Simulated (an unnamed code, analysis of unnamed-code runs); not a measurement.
**Pb_Na (+1) in a 64-atom cell of NaF (Fm-3m)**

How does the lattice of NaF (Fm-3m) respond to Pb_Na at charge +1, and which states lie at the filling edge? The model is a cell of 64 host atoms with 1 Na taken out and 1 Pb put in.

Method: plane-wave PAW DFT, PBEsol; relaxation and single points of a defect supercell at fixed charge in a uniform background, in the unnamed code.

**1. Set-up**

The cell holds 64 atoms: 31 Na, 32 F and 1 Pb. Its edges and angles: a = 9.260 Å, b = 9.260 Å, c = 9.260 Å, α = 90.0°, β = 90.0°, γ = 90.0°. It derives from NaF (space group Fm-3m). Nearest the centre at fractional (0.500, 0.500, 0.500): Pb57 at 0.00 Å, F31 at 2.31 Å, F46 at 2.31 Å, F53 at 2.31 Å, F63 at 2.32 Å, F62 at 2.32 Å, F61 at 2.32 Å, Na12 at 3.27 Å. The cell carries charge +1.

The host's dielectric constants go in as inputs: 1.89 for the electrons alone, 5.31 with the ions, from a response run on this crystal (DFPT, PBEsol) at that run's own cell.

The cell's shortest repeat is 9.3 Å.

**2. Relaxation, PBEsol**

Each atom starts 0.05 Å or so off its site in a random direction: a symmetric start keeps its symmetry, and would miss off-centre moves and Jahn–Teller distortions. Forces are taken at the zone centre alone. The cell holds 1 electron fewer than the neutral one, with a uniform background that keeps it neutral on the whole.

The input, qp1.relax_smeared/input.yaml:

```yaml
crystal:
  lattice:
    - [9.26, 0.0, 0.0]
    - [0.0, 9.26, 0.0]
    - [0.0, 0.0, 9.26]
  atoms:
    - { symbol: Na, position: [0.0, 0.0, 0.0] }
    - { symbol: Na, position: [0.0, 0.25, 0.25] }
    - { symbol: Na, position: [0.25, 0.0, 0.25] }
    - { symbol: Na, position: [0.25, 0.25, 0.0] }
    - { symbol: F, position: [0.0, 0.0, 0.25] }
    - { symbol: F, position: [0.0, 0.25, 0.0] }
    - { symbol: F, position: [0.25, 0.0, 0.0] }
    - { symbol: F, position: [0.25, 0.25, 0.25] }
    - { symbol: Na, position: [0.0, 0.0, 0.5] }
    - { symbol: Na, position: [0.0, 0.25, 0.75] }
    - { symbol: Na, position: [0.25, 0.0, 0.75] }
    - { symbol: Na, position: [0.25, 0.25, 0.5] }
    - { symbol: F, position: [0.0, 0.0, 0.75] }
    - { symbol: F, position: [0.0, 0.25, 0.5] }
    - { symbol: F, position: [0.25, 0.0, 0.5] }
    - { symbol: F, position: [0.25, 0.25, 0.75] }
    - { symbol: Na, position: [0.0, 0.5, 0.0] }
    - { symbol: Na, position: [0.0, 0.75, 0.25] }
    - { symbol: Na, position: [0.25, 0.5, 0.25] }
    - { symbol: Na, position: [0.25, 0.75, 0.0] }
    - { symbol: F, position: [0.0, 0.5, 0.25] }
    - { symbol: F, position: [0.0, 0.75, 0.0] }
    - { symbol: F, position: [0.25, 0.5, 0.0] }
    - { symbol: F, position: [0.25, 0.75, 0.25] }
    - { symbol: Na, position: [0.0, 0.5, 0.5] }
    - { symbol: Na, position: [0.0, 0.75, 0.75] }
    - { symbol: Na, position: [0.25, 0.5, 0.75] }
    - { symbol: Na, position: [0.25, 0.75, 0.5] }
    - { symbol: F, position: [0.0, 0.5, 0.75] }
    - { symbol: F, position: [0.0, 0.75, 0.5] }
    - { symbol: F, position: [0.25, 0.5, 0.5] }
    - { symbol: F, position: [0.25, 0.75, 0.75] }
    - { symbol: Na, position: [0.5, 0.0, 0.0] }
    - { symbol: Na, position: [0.5, 0.25, 0.25] }
    - { symbol: Na, position: [0.75, 0.0, 0.25] }
    - { symbol: Na, position: [0.75, 0.25, 0.0] }
    - { symbol: F, position: [0.5, 0.0, 0.25] }
    - { symbol: F, position: [0.5, 0.25, 0.0] }
    - { symbol: F, position: [0.75, 0.0, 0.0] }
    - { symbol: F, position: [0.75, 0.25, 0.25] }
    - { symbol: Na, position: [0.5, 0.0, 0.5] }
    - { symbol: Na, position: [0.5, 0.25, 0.75] }
    - { symbol: Na, position: [0.75, 0.0, 0.75] }
    - { symbol: Na, position: [0.75, 0.25, 0.5] }
    - { symbol: F, position: [0.5, 0.0, 0.75] }
    - { symbol: F, position: [0.5, 0.25, 0.5] }
    - { symbol: F, position: [0.75, 0.0, 0.5] }
    - { symbol: F, position: [0.75, 0.25, 0.75] }
    - { symbol: Na, position: [0.5, 0.5, 0.0] }
    - { symbol: Na, position: [0.5, 0.75, 0.25] }
    - { symbol: Na, position: [0.75, 0.5, 0.25] }
    - { symbol: Na, position: [0.75, 0.75, 0.0] }
    - { symbol: F, position: [0.5, 0.5, 0.25] }
    - { symbol: F, position: [0.5, 0.75, 0.0] }
    - { symbol: F, position: [0.75, 0.5, 0.0] }
    - { symbol: F, position: [0.75, 0.75, 0.25] }
    - { symbol: Pb, position: [0.5, 0.5, 0.5] }
    - { symbol: Na, position: [0.5, 0.75, 0.75] }
    - { symbol: Na, position: [0.75, 0.5, 0.75] }
    - { symbol: Na, position: [0.75, 0.75, 0.5] }
    - { symbol: F, position: [0.5, 0.5, 0.75] }
    - { symbol: F, position: [0.5, 0.75, 0.5] }
    - { symbol: F, position: [0.75, 0.5, 0.5] }
    - { symbol: F, position: [0.75, 0.75, 0.75] }
  host:
    repeats: [2, 2, 2]
    atoms:
      - { symbol: Na, position: [0.0, 0.0, 0.0] }
      - { symbol: Na, position: [0.0, 0.5, 0.5] }
      # ... 6 more atoms of the perfect host
total_charge: 1
basis:
  ecutwfc: 420
  xc_grid: 2
hamiltonian:
  xc: pbesol
kpoints:
  mp_grid: { grid: [1, 1, 1] }
scf:
  occupations: { method: fermi_dirac, width: 0.01 }
  max_iter: 100
output:
  forces: true
  charged_corrections:
    epsilon: 1.89
    static_epsilon: 5.31
    defect_position: [0.5, 0.5, 0.5]
relax:
  f_tol: 0.01
  max_steps: 80
  random_displacement: { amplitude: 0.05, seed: 9461 }
checkpoint:
  write: "../qp1.relax_smeared.run"
  compress: false
  write_wavefunctions: true
  write_every: 100000
```

Started as:

```sh
$ dft run input.yaml --threads 4 --pin off --max-ram 14131MiB --backend cpu --events-out ev --progress --plain --runs-dir out
```

Numbers of over 12 decimals in the logs are rounded to 6 here.

The log of the run:

```text
[... repeated set-up lines and file paths are left out, and long positions are rounded to six places ...]
Engine: dft, aarch64-unknown-linux-gnu
Pseudopotentials: kind: paw
Pseudopotential: Na, paw, valence charge 9, recommended cutoff 420 eV (normal), Na.paw
Pseudopotential: F, paw, valence charge 7, recommended cutoff 420 eV (normal), F.paw
Pseudopotential: Pb, paw, valence charge 14, recommended cutoff 420 eV (normal), Pb.paw
Functional definition: PBEsol
  exchange = pbesol_x
  correlation = pbesol_c
Crystal: 64 atoms, lattice volume = 794.023 Å³
Basis set: ecut = 420 eV, 15515 PW (Γ), exchange–correlation on 128×128×128 points (8 copies of the dense FFT grid, shifted against one another)
Bands: 322, of which v1, the nominal top of the filled ones, is band 258 counted from 1 (257 counted from 0)
Symmetry: 1 space group operations
k-points: 1
Non-local potential: Na, projectors of the file, l = 0: 3, l = 1: 2, l = 2: 1
Non-local potential: F, projectors of the file, l = 0: 2, l = 1: 2, l = 2: 1
Non-local potential: Pb, projectors of the file, l = 0: 2, l = 1: 2, l = 2: 2, l = 3: 2
PAW form: soft (Blöchl's): semilocal exchange-correlation on the pseudo side does not see the compensation charge
PAW frozen core: Na, regenerated for the run's functional, and the local potential with it (the file was generated under x = pbe(κ = 0.804, μ = 0.219515), c = pbe(β = 0.066725))
PAW frozen core: F, regenerated for the run's functional, and the local potential with it (the file was generated under x = pbe(κ = 0.804, μ = 0.219515), c = pbe(β = 0.066725))
PAW frozen core: Pb, regenerated for the run's functional, and the local potential with it (the file was generated under x = pbe(κ = 0.804, μ = 0.219515), c = pbe(β = 0.066725))
PAW one-centre angular grid: Na, 110 points (default); XC on 64 Gauss nodes
PAW one-centre angular grid: F, 110 points (default); XC on 64 Gauss nodes
PAW one-centre angular grid: Pb, 590 points (default); XC on 64 Gauss nodes
Initial density: superposition of atomic densities (neutral atoms scaled as one to the charged cell's electrons: chi_scale 0, normalization atom), corrected by the library's trained network
Initial wavefunctions: pseudopotential atomic-orbital guess
Functional: x = pbesol(κ = 0.804, μ = 0.123457), c = pbesol(β = 0.046)
SCF iter   1: F=—  HF=-83206.326628 eV  |F-HF|=—  |Δ(HF+E_count)|=         —  Δρ=8.70e-3  dr2=4.34e-1  ethr=1.77e-3  ⟨swp⟩=6.0  Hψ=1300  notcnv=0  defer=10
preconditioner: auto → Resta (q_TF=auto, 2.539 Å⁻¹)  ε∞=2.5  [insulator: Δε(μ)=4.964 eV  Ē_g=22.866 eV  σ=0.010 eV  W_gap=1.00  n_scr=250 (ndim 8)  ℏωp=28.1 eV  f_vac=0.105  D(μ)=0.00/eV (n_scr^D=0)  ε∞_Penn≈2.5]
SCF iter   2: F=—  HF=-83206.198281 eV  |F-HF|=—  |Δ(HF+E_count)|=   1.28e-1  Δρ=2.51e-3  dr2=2.78e-2  ethr=8.41e-5  ⟨swp⟩=2.0  Hψ=602  notcnv=0  defer=60
SCF iter   3: F=—  HF=-83206.189934 eV  |F-HF|=—  |Δ(HF+E_count)|=   8.35e-3  Δρ=8.18e-4  dr2=7.09e-3  ethr=5.38e-6  ⟨swp⟩=2.0  Hψ=493  notcnv=0  defer=60
SCF iter   4: F=—  HF=-83206.186698 eV  |F-HF|=—  |Δ(HF+E_count)|=   3.24e-3  Δρ=2.05e-4  dr2=2.64e-4  ethr=1.37e-6  ⟨swp⟩=3.0  Hψ=524  notcnv=0  defer=60
SCF iter   5: F=—  HF=-83206.177107 eV  |F-HF|=—  |Δ(HF+E_count)|=   9.59e-3  Δρ=1.35e-4  dr2=9.03e-5  ethr=5.11e-8  ⟨swp⟩=2.0  Hψ=524  notcnv=0  defer=60
SCF iter   6: F=-83206.177104 eV  HF=-83206.177103 eV  |F-HF|=1.57e-6  |Δ(HF+E_count)|=   4.26e-6  Δρ=2.04e-5  dr2=2.42e-6  ethr=4.84e-10  ⟨swp⟩=3.0  Hψ=1165  notcnv=0
SCF 1 converged in 6 iterations: F = -83206.177104 eV  dr2 = 2.42e-6
  greatest PAW one-centre occupation: 0.999 electrons in one spin orbital (limit 2), on the Na atom at site 49 (counted from 0), in its partial waves of l = 0
relax step   1: F+E_penalty+E_count = -83206.17710430 eV  Δ(F+E_penalty+E_count) = +0.000e0 eV  max|allowed force component| = 1.275e0 eV/Å  Δτ_max = 0.0000 Å  (6 SCF iters, dr2 threshold 2.50e-6 eV, accepted)
[... the SCF cycles and remarks between the steps are left out from here to the last step ...]
relax step   2: F+E_penalty+E_count = -83206.83754012 eV  Δ(F+E_penalty+E_count) = -6.604e-1 eV  max|allowed force component| = 3.657e-1 eV/Å  Δτ_max = 0.0911 Å  (5 SCF iters, dr2 threshold 1.00e-4 eV, accepted)
relax step   3: F+E_penalty+E_count = -83207.06689839 eV  Δ(F+E_penalty+E_count) = -2.294e-1 eV  max|allowed force component| = 4.379e-2 eV/Å  Δτ_max = 0.0862 Å  (7 SCF iters, dr2 threshold 8.36e-6 eV, accepted)
relax step   4: F+E_penalty+E_count = -83207.06772880 eV  Δ(F+E_penalty+E_count) = -8.304e-4 eV  max|allowed force component| = 5.281e-3 eV/Å  Δτ_max = 0.0064 Å  (7 SCF iters, dr2 threshold 1.20e-7 eV, accepted)
iter 1 solved again at ethr=2.63e-9 eV; its pass at ethr=3.10e-3 eV (dr2=1.36e-5 eV) is discarded
SCF iter   1: F=—  HF=-83207.080570 eV  |F-HF|=—  |Δ(HF+E_count)|=         —  Δρ=5.83e-5  dr2=1.43e-5  ethr=2.63e-9  ⟨swp⟩=1.0  Hψ=891  notcnv=0  defer=60
SCF iter   2: F=—  HF=-83207.067733 eV  |F-HF|=—  |Δ(HF+E_count)|=   1.28e-2  Δρ=5.73e-5  dr2=1.45e-5  ethr=2.63e-9  ⟨swp⟩=3.0  Hψ=524  notcnv=0  defer=60
SCF iter   3: F=—  HF=-83207.067729 eV  |F-HF|=—  |Δ(HF+E_count)|=   3.47e-6  Δρ=2.56e-5  dr2=2.83e-6  ethr=2.63e-9  ⟨swp⟩=2.0  Hψ=355  notcnv=0  defer=60
SCF iter   4: F=—  HF=-83207.067729 eV  |F-HF|=—  |Δ(HF+E_count)|=   3.84e-7  Δρ=1.47e-5  dr2=9.09e-7  ethr=5.49e-10  ⟨swp⟩=3.0  Hψ=440  notcnv=0  defer=60
SCF iter   5: F=—  HF=-83207.067729 eV  |F-HF|=—  |Δ(HF+E_count)|=   2.98e-9  Δρ=1.00e-5  dr2=4.31e-7  ethr=1.76e-10  ⟨swp⟩=1.0  Hψ=262  notcnv=0  defer=60
SCF iter   6: F=—  HF=-83207.067729 eV  |F-HF|=—  |Δ(HF+E_count)|=   1.04e-8  Δρ=8.09e-6  dr2=2.75e-7  ethr=8.35e-11  ⟨swp⟩=1.0  Hψ=262  notcnv=0  defer=60
SCF iter   7: F=—  HF=-83207.067729 eV  |F-HF|=—  |Δ(HF+E_count)|=   1.73e-8  Δρ=5.31e-6  dr2=1.19e-7  ethr=5.34e-11  ⟨swp⟩=1.0  Hψ=262  notcnv=0  defer=60
SCF iter   8: F=-83207.067729 eV  HF=-83207.067729 eV  |F-HF|=1.14e-8  |Δ(HF+E_count)|=   1.03e-8  Δρ=2.39e-6  dr2=2.41e-8  ethr=1.94e-11  ⟨swp⟩=3.0  Hψ=830  notcnv=0
SCF 5 converged in 8 iterations: F = -83207.067729 eV  dr2 = 2.41e-8
relax step   5: F+E_penalty+E_count = -83207.06772881 eV  Δ(F+E_penalty+E_count) = -1.362e-8 eV  max|allowed force component| = 5.246e-3 eV/Å  Δτ_max = 0.0000 Å  (8 SCF iters, accepted)
NSCF: frozen V_eff on 1 k-points
the band table was solved once a step of the walk had ended and its energy, with any forces and stress, was formed, with the checks that follow a solve (1159 applications of the Hamiltonian). They found nothing against the state; [...]
SCF converged after 8 iterations
Free energy (F): -83207.067729 eV
Harris-Foulkes:  -83207.067729 eV  (|F-HF|=1.14e-8)
Internal energy: -83207.067729 eV  (E = F + TS)
E sigma→0 (E₀):  -83207.067729 eV
Fermi energy:    5.115836 eV
--- Per-component energies (eV) ---
  E_band       = -7187.005046
  E_kinetic    = 10673.215883
  E_local      = -53600.177132  (includes V_loc(G=0)·N_el)
  E_nonlocal   = 6309.945812
  E_hartree    = 19010.579390
  E_xc         = -3954.617650
  E_vxc        = -4954.901355  (∫ρ·V_xc dr)
  E_paw        = -24302.823017  (= ΣΔE_a)
  E_vpaw       = -3636.312673  (= ΣTr[D̂ρ^β])
  E_aug_tail   = 0.063510  (compensation charges beyond the density's cutoff)
  E_ewald      = -37346.370312
  E_core_change = 3.115788  (= ΣΔE_core)
  E_smearing   = -0.000000  (= −TS)
  E_closure    = 0.000000  (closes the sum)
  E_deformation_potential = 13.289356  (in the stress; not in F)
  Σ components = -83207.067729   (vs F -83207.067729, Δ=0.00e0)
--- Forces (eV/Å), atoms counted from 1 ---
  atom   1  Na    -0.00014997    -0.00018451    -0.00008236
  atom   2  Na    -0.00016698     0.00016064     0.00009039
  [... 9 atoms left out ...]
  atom  12  Na    -0.00073308    -0.00071210     0.00003029
  [... 18 atoms left out ...]
  atom  31  F      0.00463334     0.00044854     0.00008517
  [... 2 atoms left out ...]
  atom  34  Na     0.00004276    -0.00050001    -0.00036174
  [... 7 atoms left out ...]
  atom  42  Na    -0.00004443    -0.00052410     0.00034988
  [... 3 atoms left out ...]
  atom  46  F      0.00009472     0.00463460    -0.00005704
  [... 6 atoms left out ...]
  atom  53  F     -0.00011437     0.00005560     0.00469852
  [... 3 atoms left out ...]
  atom  57  Pb    -0.00009183     0.00025555     0.00003555
  [... 3 atoms left out ...]
  atom  61  F      0.00042073     0.00039231    -0.00501193
  atom  62  F      0.00050496    -0.00511061     0.00014605
  atom  63  F     -0.00524750    -0.00017392    -0.00028057
  [... 1 atom left out ...]
  max |Σ_I F_I| component: 1.64e-4 eV/Å
--- Charged-cell corrections in eV (Makov–Payne, q = +1.000 e, ε = 5.310) ---
  F (periodic)     = -83207.067729  (uncorrected; the corrections below are reported, never added to it)
  E_corr1          = +0.415452  (monopole, q²α_M/2εL)
  F Makov-Payne    = -83206.652277  (F + E_corr1; no measured alignment; for a localised charge, not one spread in a band: unchecked)
  no potential alignment in this run, which stands beside a crystal: run the host's input off dft write-host-input, and read the two finished runs by dft place-levels (neither reads a slab, a wire or a sheet, whose cell leaves a vacuum)
--- Band table (eV) ---
  k-point 0: bands = ["-45.4160", "-45.4140", "-45.4139", "-45.4139", [... 314 left out ...] "15.9846", "16.1223", "16.1223", "16.1223"]
--- Relaxed structure (5 steps of the walk, 5 accepted, 0 SCFs on fresh bases) ---
  F+E_penalty+E_count = -83207.06772881 eV   max|allowed force component| = 5.246e-3 eV/Å
  atoms:
    - { symbol: Na, position: [-0.000252, -0.000568, -0.000136] }
    - { symbol: Na, position: [-0.000237, 0.248426, 0.248862] }
    [... 9 atoms left out ...]
    - { symbol: Na, position: [0.241867, 0.241536, 0.499858] }
    [... 18 atoms left out ...]
    - { symbol: F, position: [0.241947, 0.499408, 0.499846] }
    [... 2 atoms left out ...]
    - { symbol: Na, position: [0.499754, 0.241543, 0.241954] }
    [... 7 atoms left out ...]
    - { symbol: Na, position: [0.499755, 0.241536, 0.757779] }
    [... 3 atoms left out ...]
    - { symbol: F, position: [0.499753, 0.241610, 0.499868] }
    [... 6 atoms left out ...]
    - { symbol: F, position: [0.499764, 0.499435, 0.242019] }
    [... 3 atoms left out ...]
    - { symbol: Pb, position: [0.499795, 0.499454, 0.499867] }
    [... 3 atoms left out ...]
    - { symbol: F, position: [0.499737, 0.499415, 0.757716] }
    - { symbol: F, position: [0.499724, 0.757307, 0.499854] }
    - { symbol: F, position: [0.757647, 0.499439, 0.499875] }
    [... 1 atom left out ...]
```

Wall time 26 s (4 threads of Arm Neoverse V1, shared host); peak memory 1.1 GiB.

Step by step:

| step | energy less that of the first step (eV) | largest force component (eV/Å) |
| --- | --- | --- |
| 1 | 0.0000 | 1.2753 |
| 2 | -0.6604 | 0.3657 |
| 3 | -0.8898 | 0.0438 |
| 4 | -0.8906 | 0.0053 |
| 5 | -0.8906 | 0.0052 |

The atoms that moved most (Å, from the sites as typed, ahead of the random displacement, the mean shift of all atoms taken out):

| atom | dx | dy | dz | length |
| --- | --- | --- | --- | --- |
| Na60 | 0.073 | 0.073 | 0.000 | 0.104 |
| Na59 | 0.073 | 0.000 | 0.073 | 0.104 |
| Na51 | 0.073 | 0.000 | -0.073 | 0.104 |
| Na50 | 0.000 | 0.073 | -0.073 | 0.104 |
| Na44 | 0.073 | -0.073 | 0.000 | 0.104 |
| Na58 | 0.000 | 0.073 | 0.073 | 0.104 |
| Na28 | -0.073 | 0.073 | 0.000 | 0.104 |
| Na42 | 0.000 | -0.073 | 0.073 | 0.104 |

The largest force component ends at 0.0052 eV/Å, within the tolerance of 0.01 eV/Å. The energy fell by 0.89 eV, counted from the randomly displaced start.

Neighbours of Pb57 at the end:

| atom | distance (Å) |
| --- | --- |
| F46 | 2.388 |
| F53 | 2.388 |
| F31 | 2.388 |
| F61 | 2.388 |
| F63 | 2.388 |
| F62 | 2.388 |
| Na60 | 3.377 |
| Na59 | 3.377 |
| Na58 | 3.377 |
| Na51 | 3.377 |
| Na44 | 3.377 |
| Na50 | 3.377 |
| Na34 | 3.378 |
| Na27 | 3.378 |
| Na42 | 3.378 |
| Na28 | 3.378 |

(Part 1 of 2 ends here.)

[Logs are printed without paths, hosts, clocks, repeated set-up lines and the standing remarks that a program may print on its own settings, such as how far it seeks lower states.]

[Hosts, paths, dates, database ids (printed as entryN), source tags and the programs' standing remarks are cut or masked in the printed files.]

[A defect's name tells the site on which it was built; relaxed atoms can leave that site.]

[For some hosts the program warned that the k-mesh of the response run may be too coarse for force constants and the static dielectric constant; such warnings are not shown here.]
